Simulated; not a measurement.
## TaAs (I4_1md): phonon-mediated transition temperature

What Tc do the phonons of TaAs (I4_1md) give, and how does it depend on μ*? The cell shown first is a relaxed one, from steps not shown here.

Calculated with an electronic-structure code; DFT PBE, scalar-relativistic, plane waves, PAW; PAW set soft_1.

## 1. The cell after earlier relaxation steps

The structure is tetragonal, space group I4_1md (No. 109). Conventional cell: a = 3.462 Å, b = 3.462 Å, c = 11.741 Å, α = 90.00°, β = 90.00°, γ = 90.00°. Nearest to Ta lie 6 As at 2.62 to 2.63 Å. As has 6 Ta at 2.62 to 2.63 Å nearest. Farther neighbours are not listed.

## 2. Electron–phonon run: q 3×3×3, k 9×9×9, scattering 16×16×16

The run that gives the couplings also evaluates McMillan's and Allen and Dynes's formulas and, where asked, the Eliashberg equations, over a range of μ*.

File input.yaml:

```yaml
crystal:
  lattice:
    - [-1.7312261078, 1.7312261078, 5.8706390843]
    - [1.7312261078, -1.7312261078, 5.8706390843]
    - [1.7312261078, 1.7312261078, -5.8706390843]
  atoms:
    - { symbol: Ta, position: [0.5001605759, 1.0001605759, 0.5] }
    - { symbol: Ta, position: [0.7501605759, 0.7501605759, 0.0] }
    - { symbol: As, position: [0.0824388441, 0.5824388441, 0.5] }
    - { symbol: As, position: [0.3324388441, 0.3324388441, 0.0] }
kpoints:
  mp_grid: { grid: [9, 9, 9] }
hamiltonian:
  xc: pbe
  pseudopotentials: { kind: paw, paw: { folder: soft_1 } }
scf:
  occupations: { method: methfessel_paxton, width: 0.2 }
output:
  eigenvalues: true
phonons:
  method: dfpt
  qmesh: [3, 3, 3]
  temperatures: { t_max: 1000, t_step: 50 }
  qpath:
    path:
      - [[0.0, 0.0, 0.0], [0.0, 0.0, 0.5], [0.25, 0.25, 0.25], [0.0, 0.5, 0.0], [0.0, 0.0, 0.0], [0.5, 0.5, -0.5], [0.27174087, 0.72825913, -0.27174087]]
      - [[-0.27174087, 0.27174087, 0.27174087], [0.0, 0.0, 0.0]]
      - [[0.0, 0.0, 0.5], [-0.04348173, 0.04348173, 0.5]]
      - [[0.5, 0.5, -0.04348173], [0.5, 0.5, -0.5]]
    npoints: 10
  electrical_resistivity:
    mesh: [16, 16, 16]
    temperatures: [20.0, 50.0, 77.0, 100.0, 150.0, 200.0, 300.0, 400.0, 600.0, 800.0]
  superconductivity: { mesh: [16, 16, 16] }
```

The run is started by

```sh
> dft run input.yaml --threads 4 --pin off --max-ram 12288MiB --backend cpu --events-out ev --progress --plain --runs-dir out
```

Numbers of over 12 decimals in the logs are rounded to 6 here.

Output:

```text
Warning: phonons: the dynamical matrix that this run interpolates holds no multipole term above the dipole-dipole one, and a site of this crystal is no centre of inversion, so its interpolated transverse optical and acoustic branches and sound speeds can stay off near Gamma, and the density of states and the thermodynamics with them. What a run solves at a wave vector of phonons.qpoints, Gamma apart, where the deck admits one, is free of this, and under fd what a larger phonons.supercell samples
Engine: dft, x86_64-unknown-linux-gnu
Pseudopotentials: kind: paw
Pseudopotential: Ta, paw, valence charge 13, recommended cutoff 420 eV (normal), soft_1/Ta.paw
Pseudopotential: As, paw, valence charge 15, recommended cutoff 420 eV (normal), soft_1/As.paw
Functional definition: PBE
  parameter kappa = 0.804
  parameter beta = 0.066725
  exchange = pbe_x(kappa = kappa, mu = beta*pi^2/3)
  correlation = pbe_c(beta = beta)
Crystal: 4 atoms, lattice volume = 70.381 Å³
Basis set: ecut = 420 eV, 1395 PW (Γ), exchange–correlation on 96×96×96 points (8 copies of the dense FFT grid, shifted against one another)
Bands: 34, of which v1, the nominal top of the filled ones, is band 28 counted from 1 (27 counted from 0)
Symmetry: 8 space group operations
k-points: 75 of 729 (time reversal used)
Non-local potential: Ta, projectors of the file, l = 0: 3, l = 1: 2, l = 2: 2, l = 3: 1
Non-local potential: As, projectors of the file, l = 0: 2, l = 1: 2, l = 2: 3, l = 3: 1
PAW form: soft (Blöchl's): semilocal exchange-correlation on the pseudo side does not see the compensation charge
PAW one-centre angular grid: Ta, 590 points (default); XC on 64 Gauss nodes
PAW one-centre angular grid: As, 590 points (default); XC on 64 Gauss nodes
Initial density: superposition of atomic densities (chi_scale 0.1, normalization cell, long waves kept (reshape's long-wave potential 0.00 eV rms))
Initial wavefunctions: pseudopotential atomic-orbital guess
Functional: x = pbe(κ = 0.804, μ = 0.219515), c = pbe(β = 0.066725)
SCF iter   1: F=—  HF=-29581.354733 eV  |F-HF|=—  |Δ(HF+E_count)|=         —  Δρ=4.26e-2  dr2=1.44e0  ethr=3.10e-3  ⟨swp⟩=5.0  Hψ=8514  notcnv=0
preconditioner: auto → Kerker (q_TF=auto, 2.626 Å⁻¹)  [metal: Δε(μ)=0.050 eV  Ē_g=7.250 eV  σ=0.200 eV  W_gap=0.21  n_scr=24 (ndim 8)  ℏωp=19.8 eV  f_vac=0.000  D(μ)=0.83/eV (n_scr^D=2)]
SCF iter   2: F=—  HF=-29581.079524 eV  |F-HF|=—  |Δ(HF+E_count)|=   2.75e-1  S|Δr|=    0.00e0  Δρ=2.56e-2  dr2=4.97e-1  ethr=2.56e-3  ⟨swp⟩=2.0  Hψ=3493  notcnv=0  defer=76
SCF iter   3: F=—  HF=-29580.943295 eV  |F-HF|=—  |Δ(HF+E_count)|=   1.36e-1  S|Δr|=    0.00e0  Δρ=5.10e-3  dr2=2.07e-2  ethr=8.88e-4  ⟨swp⟩=2.0  Hψ=4768  notcnv=0  defer=76
SCF iter   4: F=—  HF=-29580.926363 eV  |F-HF|=—  |Δ(HF+E_count)|=   1.69e-2  S|Δr|=    0.00e0  Δρ=2.00e-3  dr2=3.33e-3  ethr=3.70e-5  ⟨swp⟩=2.0  Hψ=4444  notcnv=0  defer=76
SCF iter   5: F=—  HF=-29580.926463 eV  |F-HF|=—  |Δ(HF+E_count)|=   9.98e-5  S|Δr|=    0.00e0  Δρ=5.74e-4  dr2=2.75e-4  ethr=5.94e-6  ⟨swp⟩=2.9  Hψ=4472  notcnv=0  defer=76
SCF iter   6: F=—  HF=-29580.926415 eV  |F-HF|=—  |Δ(HF+E_count)|=   4.81e-5  S|Δr|=    0.00e0  Δρ=1.12e-4  dr2=1.08e-5  ethr=4.90e-7  ⟨swp⟩=2.0  Hψ=4425  notcnv=0  defer=76
SCF iter   7: F=—  HF=-29580.926420 eV  |F-HF|=—  |Δ(HF+E_count)|=   5.41e-6  S|Δr|=    0.00e0  Δρ=3.50e-5  dr2=7.27e-7  ethr=1.93e-8  ⟨swp⟩=2.0  Hψ=4427  notcnv=0  defer=76
SCF iter   8: F=—  HF=-29580.926378 eV  |F-HF|=—  |Δ(HF+E_count)|=   4.16e-5  S|Δr|=    0.00e0  Δρ=5.55e-6  dr2=2.64e-8  ethr=1.30e-9  ⟨swp⟩=2.0  Hψ=4151  notcnv=0  defer=74
SCF iter   9: F=—  HF=-29580.926378 eV  |F-HF|=—  |Δ(HF+E_count)|=   3.49e-9  S|Δr|=    0.00e0  Δρ=1.33e-6  dr2=1.51e-9  ethr=4.72e-11  ⟨swp⟩=2.0  Hψ=4428  notcnv=0  defer=74
SCF iter  10: F=—  HF=-29580.926378 eV  |F-HF|=—  |Δ(HF+E_count)|=  1.42e-10  S|Δr|=    0.00e0  Δρ=2.69e-7  dr2=7.60e-11  ethr=2.70e-12  ⟨swp⟩=2.7  Hψ=4146  notcnv=0  defer=74
[...]
SCF 1 converged in 11 iterations: F = -29580.926378 eV  dr2 = 1.78e-12
  greatest PAW one-centre occupation: 0.999 electrons in one spin orbital (limit 2), on the As atom at site 3 (counted from 0), in its partial waves of l = 2
Initial density: read from a saved state, or passed on in memory by an earlier SCF of this step, an earlier step, the calling program or the single point that the run made first
[...]
eigensolver tolerance schedule: the retry pair's looser diagonalisation over-reported the residual by 360251.57 of it (diagonalisation noise at an unbounded share of the residual, at the tolerance the schedule requests for it); recorded, not acted on — ethr = c·dr2/N_el stays at c = 1.0e-1
preconditioner: auto → Kerker (q_TF=auto, 2.626 Å⁻¹)  [metal: Δε(μ)=0.009 eV  Ē_g=7.418 eV  σ=0.200 eV  W_gap=0.04  n_scr=24 (ndim 8)  ℏωp=19.8 eV  f_vac=0.000  D(μ)=0.74/eV (n_scr^D=2)]
[...]
SCF 2 converged in 3 iterations: F = -29580.926378 eV  dr2 = 5.82e-12
  greatest PAW one-centre occupation: 0.999 electrons in one spin orbital (limit 2), on the As atom at site 2 (counted from 0), in its partial waves of l = 2
k-points: 205 of 729 (irreducible under 2 space group operations, time reversal used)
[...]
preconditioner: auto → Resta (q_TF=auto, 2.626 Å⁻¹)  ε∞=8.1  [insulator: Δε(μ)=0.017 eV  Ē_g=7.421 eV  n_scr=24 (ndim 8)  ℏωp=19.8 eV  f_vac=0.000  ε∞_Penn≈8.1]
[...]
SCF 3 converged in 6 iterations: F = -29580.925930 eV  dr2 = 5.58e-11
NSCF: frozen V_eff on 205 k-points
NSCF: frozen V_eff on 75 k-points
[...]
DFPT response loops at q = (0, 0, 0) (fractional): preconditioner auto → Kerker (q_TF=auto, 2.626 Å⁻¹) (partly filled bands, converged f_vac=0.000); β = 1.00, the filter's whole step (`scf.mixing.beta` (0.50) is not read by the response loops under this deck's `scf.mixing.preconditioner`; to damp them name `kerker` or `kerker_dos`, under which they read `scf.mixing.beta`, and type it under 1.00, their step now; both keys bind the ground state too); Broyden in place of MSR1
NSCF: frozen V_eff on 810 k-points
DFPT response loops at q = (0, 0, 0.333333) (fractional): mixed as the last ones told, above
NSCF: frozen V_eff on 810 k-points
DFPT response loops at q = (0, 0.333333, 0) (fractional): mixed as the last ones told, above
NSCF: frozen V_eff on 1458 k-points
DFPT response loops at q = (0, 0.333333, 0.333333) (fractional): mixed as the last ones told, above
NSCF: frozen V_eff on 450 k-points
DFPT response loops at q = (0.333333, 0.333333, -0.333333) (fractional): mixed as the last ones told, above
[...]
77.00      4.3260e0              no      5.0387e0      5.0387e0      2.9005e0        5.4295e0          4.2824e0
    100.00      7.5098e0              no      8.7574e0      8.7574e0      5.0147e0        9.0341e0          7.4360e0
    150.00      1.5010e1              no      1.7522e1      1.7522e1      9.9853e0        1.7388e1          1.4892e1
    200.00      2.2447e1              no      2.6204e1      2.6204e1      1.4934e1        2.5814e1          2.2296e1
    300.00      3.6910e1              no      4.2999e1      4.2999e1      2.4733e1        4.3189e1          3.6708e1
    400.00      5.1090e1              no      5.9230e1      5.9230e1      3.4812e1        6.3501e1          5.0851e1
    600.00      7.8289e1              no      8.9099e1      8.9099e1      5.6670e1        1.1800e2          7.7991e1
    800.00      1.0338e2             yes      1.1445e2      1.1445e2      8.1250e1        1.7599e2          1.0293e2
  mean free path at 20 K (of a tensor a third of its trace): 39212 nm by what each carries, 24286 by the Fermi surface alone
  Hall coefficient in a weak field at 20 K (a third of the trace): 1.542e-7 m³/C (as a tensor it moves by 12.2 % between the two finest meshes); by each state's relaxation time: 1.453e-7 m³/C; by a constant relaxation time: -4.717e-8 m³/C
  mean free path at 50 K (of a tensor a third of its trace): 1786 nm by what each carries, 1328 by the Fermi surface alone
  Hall coefficient in a weak field at 50 K (a third of the trace): 3.798e-8 m³/C (as a tensor it moves by 33.5 % between the two finest meshes); by each state's relaxation time: 4.033e-8 m³/C; by a constant relaxation time: -4.006e-8 m³/C
  mean free path at 77 K (of a tensor a third of its trace): 525 nm by what each carries, 434 by the Fermi surface alone
  Hall coefficient in a weak field at 77 K (a third of the trace): 1.772e-9 m³/C (as a tensor it moves by 43.5 % between the two finest meshes); by each state's relaxation time: 2.882e-9 m³/C; by a constant relaxation time: -2.995e-8 m³/C
  mean free path at 100 K (of a tensor a third of its trace): 289 nm by what each carries, 250 by the Fermi surface alone
  Hall coefficient in a weak field at 100 K (a third of the trace): -4.832e-9 m³/C (as a tensor it moves by 41.9 % between the two finest meshes); by each state's relaxation time: -4.566e-9 m³/C; by a constant relaxation time: -2.068e-8 m³/C
  mean free path at 150 K (of a tensor a third of its trace): 137 nm by what each carries, 125 by the Fermi surface alone
  Hall coefficient in a weak field at 150 K (a third of the trace): 2.354e-9 m³/C (as a tensor it moves by 32.6 % between the two finest meshes); by each state's relaxation time: 2.007e-9 m³/C; by a constant relaxation time: -4.297e-9 m³/C
  mean free path at 200 K (of a tensor a third of its trace): 89.6 nm by what each carries, 83.8 by the Fermi surface alone
  Hall coefficient in a weak field at 200 K (a third of the trace): 1.173e-8 m³/C (as a tensor it moves by 28.7 % between the two finest meshes); by each state's relaxation time: 1.134e-8 m³/C; by a constant relaxation time: 4.834e-9 m³/C
  mean free path at 300 K (of a tensor a third of its trace): 52.6 nm by what each carries, 50.9 by the Fermi surface alone
  Hall coefficient in a weak field at 300 K (a third of the trace): 1.900e-8 m³/C (as a tensor it moves by 32.2 % between the two finest meshes); by each state's relaxation time: 1.872e-8 m³/C; by a constant relaxation time: 1.010e-8 m³/C
  mean free path at 400 K (of a tensor a third of its trace): 36.7 nm by what each carries, 36.7 by the Fermi surface alone
  Hall coefficient in a weak field at 400 K (a third of the trace): 1.919e-8 m³/C (as a tensor it moves by 32.0 % between the two finest meshes); by each state's relaxation time: 1.900e-8 m³/C; by a constant relaxation time: 9.476e-9 m³/C
  mean free path at 600 K (of a tensor a third of its trace): 21.7 nm by what each carries, 23.8 by the Fermi surface alone
  Hall coefficient in a weak field at 600 K (a third of the trace): 1.597e-8 m³/C (as a tensor it moves by 30.7 % between the two finest meshes); by each state's relaxation time: 1.584e-8 m³/C; by a constant relaxation time: 6.402e-9 m³/C
  mean free path at 800 K (of a tensor a third of its trace): 14.7 nm by what each carries, 18.0 by the Fermi surface alone
  Hall coefficient in a weak field at 800 K (a third of the trace): 1.302e-8 m³/C (as a tensor it moves by 31.7 % between the two finest meshes); by each state's relaxation time: 1.290e-8 m³/C; by a constant relaxation time: 4.277e-9 m³/C
  the resistivity times a path that all electrons share, by the Fermi surface of the deck's mesh alone (a third of the trace): 1.896e-14 Ω·m²
  not converged in the mesh (λ; λ_tr; the resistivity at 20 K by 32.71 %; the resistivity at 50 K by 11.61 %; the resistivity at 77 K by 13.17 %; the resistivity at 100 K by 13.26 %; the resistivity at 150 K by 13.03 %; the resistivity at 200 K by 12.49 %; the resistivity at 300 K by 11.04 %; the resistivity at 400 K by 10.91 %; the resistivity at 600 K by 7.43 %): between neighbouring meshes, the two finest first, λ [...]
  vibrations of 27 cells: unjudged by the run; compare a larger repeat
  the changes of the potential over all sites missed a rigid shift's by 0.00 % (the site terms' by 0.18 %)
  at the force constants' own smearing the fine mesh and the k-points of their solves give squared frequencies that differ by 3.3 % of the larger at the most, at (0, 0, 0)
--- Superconductivity: potentials and phonons of a 3×3×3 supercell ---
           mesh         λ    ħω_log (meV)  μ* declared at (meV)
       16×16×16    0.0294          17.699               22.009
          8×8×8    0.0650          17.990               21.866
          4×4×4    0.1031          18.870               21.854
  λ by the species' shares of the modes' patterns: Ta 0.0167, As 0.0128
  with the Fermi level up to 33.8 meV (the hardest mode) off, states and modes as they are: density of states 0.1126 to 0.1278 /eV of one spin and cell, λ 0.0293 to 0.0315
  transition temperature on the deck's mesh (K), isotropic and anisotropic, restricted to the Fermi surface (FSR) and over the full bandwidth (FBW), and the last with the density of states resolved in a narrower window:
        μ*   McMillan   Allen–Dynes      iso. FSR      iso. FBW    aniso. FSR    aniso. FBW  narrow window
      0.08          -             -    none_found    none_found    none_found    none_found     none_found
      0.10          -             -    none_found    none_found    none_found    none_found     none_found
      0.12          -             -    none_found    none_found    none_found    none_found     none_found
      0.13          -             -    none_found    none_found    none_found    none_found     none_found
      0.14          -             -    none_found    none_found    none_found    none_found     none_found
      0.16          -             -    none_found    none_found    none_found    none_found     none_found
      0.20          -             -    none_found    none_found    none_found    none_found     none_found
  none_found: no transition down to 0.1 K
  isotope coefficients −∂ln Tc/∂ln M under μ* = 0.13, the force constants as they are, of the isotropic transitions restricted to the Fermi surface and over the full bandwidth: Ta - and -, As - and -
  not converged in the mesh (λ): between neighbouring meshes, the two finest first, λ moves by 120.92 % and 58.64 % and the anisotropic transition temperature over the full bandwidth at μ* = 0.13 by nothing (neither mesh has one) and nothing (neither mesh has one); converged means that the two finest part by at most 2.00 % and 5.00 %
  vibrations of 27 cells: unjudged by the run; compare a larger repeat
  the changes of the potential over all sites missed a rigid shift's by 0.00 % (the site terms' by 0.18 %)
  at the force constants' own smearing the fine mesh and the k-points of their solves give squared frequencies that differ by 3.3 % of the larger at the most, at (0, 0, 0)
[key lines of the parts left out:]
SCF converged after 11 iterations
Free energy (F): -29580.926378 eV
Fermi energy:    16.444626 eV
```

It took 41 min on 4 threads of Intel Xeon Platinum 8488C (Sapphire Rapids), shared host; peak memory 6.2 GiB; 2.7 h of CPU time.

Numbers from this step:

```yaml
gap_by_band_count: 0.01672 eV
volume_per_atom: 17.60 Å³/atom
metallic_on_mesh: yes
gap_on_the_k_mesh: 0 eV
zero_point_energy: 0.1334 eV/cell
share_of_imaginary_modes_in_the_plain_interpolation_between_solved_wavevectors: 0
highest_frequency_solved_or_plainly_interpolated: 273.1 cm⁻¹
debye_temperature_second_moment: 354 K
resistivity_at_300_k: 36.91 μΩ cm, mean of the axes
coupling_constant_lambda: 0.02942
density_of_states_at_the_fermi_level: 0.1148 states/eV a spin and cell
log_mean_phonon_energy_omega_log: 17.7 meV
transport_coupling_constant_lambda_tr: 0.03641, 0.03641, 0.03549 (xx, yy, zz)
drude_plasma_energy: 0.9321, 0.9321, 1.24 eV (xx, yy, zz)
resistivity_times_mean_free_path: 224.8, 224.8, 119.2 × 10⁻¹⁶ Ω m² (xx, yy, zz)
second_moment_phonon_energy_omega: 22.01 meV
```

Transition temperatures:

```tsv
μ*
0.08
0.1
0.12
0.13
0.14
0.16
0.2
```

The Eliashberg function α²F has structure finer than the step of the table below, so its rows give means over 1 meV, whole bins alone (the curve runs from 0.132 to 33.6 meV). Peaks (meV: height): α²F 18.9: 0.0297, 29.4: 0.043, 30.2: 0.0678, 30.7: 0.0769; α²F tr 18.9: 0.0355, 19.7: 0.0454, 27.3: 0.0298, 29.4: 0.0613, 30.2: 0.110, 30.7: 0.101, 32.1: 0.0196.

Table of Eliashberg function α²F by phonon energy; means over each step:

```tsv
phonon energy (meV)	α²F	α²F tr
1	2.1e-5	2.1e-5
2	2.3e-4	2.9e-4
3	3.7e-4	4.0e-4
4	5.8e-4	5.4e-4
5	9.3e-4	9.2e-4
6	0.00149	0.00144
7	0.00251	0.00209
8	0.00242	0.00181
9	0.00185	0.00124
10	0.00226	0.00161
11	0.00359	0.00312
12	0.00731	0.00807
13	0.00596	0.00685
14	0.00977	0.0110
15	0.0127	0.0165
16	0.0113	0.0159
17	0.0158	0.0181
18	0.0210	0.0256
19	0.0181	0.0261
20	0.00523	0.0115
21	4.3e-5	0
22	0	0
23	1.1e-4	7.4e-5
24	0.00182	0.00172
25	0.00153	0.00241
26	0.00877	0.0136
27	0.0109	0.0147
28	0.0129	0.0154
29	0.0249	0.0319
30	0.0369	0.0542
31	0.0441	0.0499
32	0.00941	0.0150
33	0.0110	0.0121
```

The Eliashberg function α²F has structure finer than the step of the table below, so its rows give means over 1 meV, whole bins alone (the curve runs from 0.132 to 33.6 meV). Peaks (meV: height): α²F 18.9: 0.0297, 29.4: 0.043, 30.2: 0.0678, 30.7: 0.0769; Ta 12.3: 0.0075, 15.2: 0.0141, 17.5: 0.0222, 18.9: 0.0287, 29.4: 0.0082, 30.2: 0.0107, 30.7: 0.0153; As 29.4: 0.0347, 30.2: 0.0571, 30.7: 0.0616.

The Eliashberg function α²F by phonon energy; means over each step:

```tsv
phonon energy (meV)	α²F	Ta	As
1	2.1e-5	1.8e-5	0
2	2.3e-4	1.7e-4	6.5e-5
3	3.7e-4	2.6e-4	1.0e-4
4	5.8e-4	4.1e-4	1.5e-4
5	9.3e-4	6.5e-4	2.5e-4
6	0.00149	0.00107	4.4e-4
7	0.00251	0.00179	7.0e-4
8	0.00242	0.00176	6.7e-4
9	0.00185	0.00135	5.0e-4
10	0.00226	0.00167	5.8e-4
11	0.00359	0.00264	9.1e-4
12	0.00731	0.00553	0.00180
13	0.00596	0.00458	0.00138
14	0.00977	0.00772	0.00208
15	0.0127	0.0101	0.00267
16	0.0113	0.00921	0.00209
17	0.0158	0.0136	0.00221
18	0.0210	0.0192	0.00184
19	0.0181	0.0174	6.9e-4
20	0.00523	0.00511	1.1e-4
21	4.3e-5	4.3e-5	0
22	0	0	0
23	1.1e-4	0	1.1e-4
24	0.00182	9.8e-5	0.00170
25	0.00153	3.0e-4	0.00123
26	0.00877	0.00133	0.00743
27	0.0109	0.00204	0.00883
28	0.0129	0.00255	0.0103
29	0.0249	0.00469	0.0202
30	0.0369	0.00628	0.0305
31	0.0441	0.00868	0.0354
32	0.00941	0.00144	0.00798
33	0.0110	0.00185	0.00911
```

## 3. Summary of results

| Quantity | Value |
| --- | --- |
| meshes | q 3×3×3, k 9×9×9, scattering 16×16×16 |
| coupling constant λ | 0.0294 |
| log mean phonon energy ħω_log | 17.7 meV |

**Reading.** In the last run (PBE, q 3×3×3, k 9×9×9, scattering 16×16×16), with λ = 0.029 and ħω_log = 17.7 meV, Tc at μ* = 0.13 is under 1 mK by the formulas. In that run Allen and Dynes's formula gives no transition above 0.05 K at μ* = 0.10 or more. By the run's own test λ is not converged in the fine mesh: it moves by 121 % between the two finest. The run's transport test calls it not converged in the mesh; ρ(300 K) moves by 11 % in the component that moves most. These meshes are coarse. The crystal may be a metal at this level alone. No spin–orbit coupling, which matters for Ta. μ* is a typed number, phonons are harmonic, and spin fluctuations are left out; with λ this near or under μ*(1 + 0.62 λ), the formulas give Tc only to its order of magnitude, or none.

[Logs are printed without paths, hosts, clocks, repeated set-up lines and the standing remarks that a program may print on its own settings, such as how far it seeks lower states.]

[Hosts, paths, dates, database ids (printed as entryN), source tags and the programs' standing remarks are cut or masked in the printed files.]
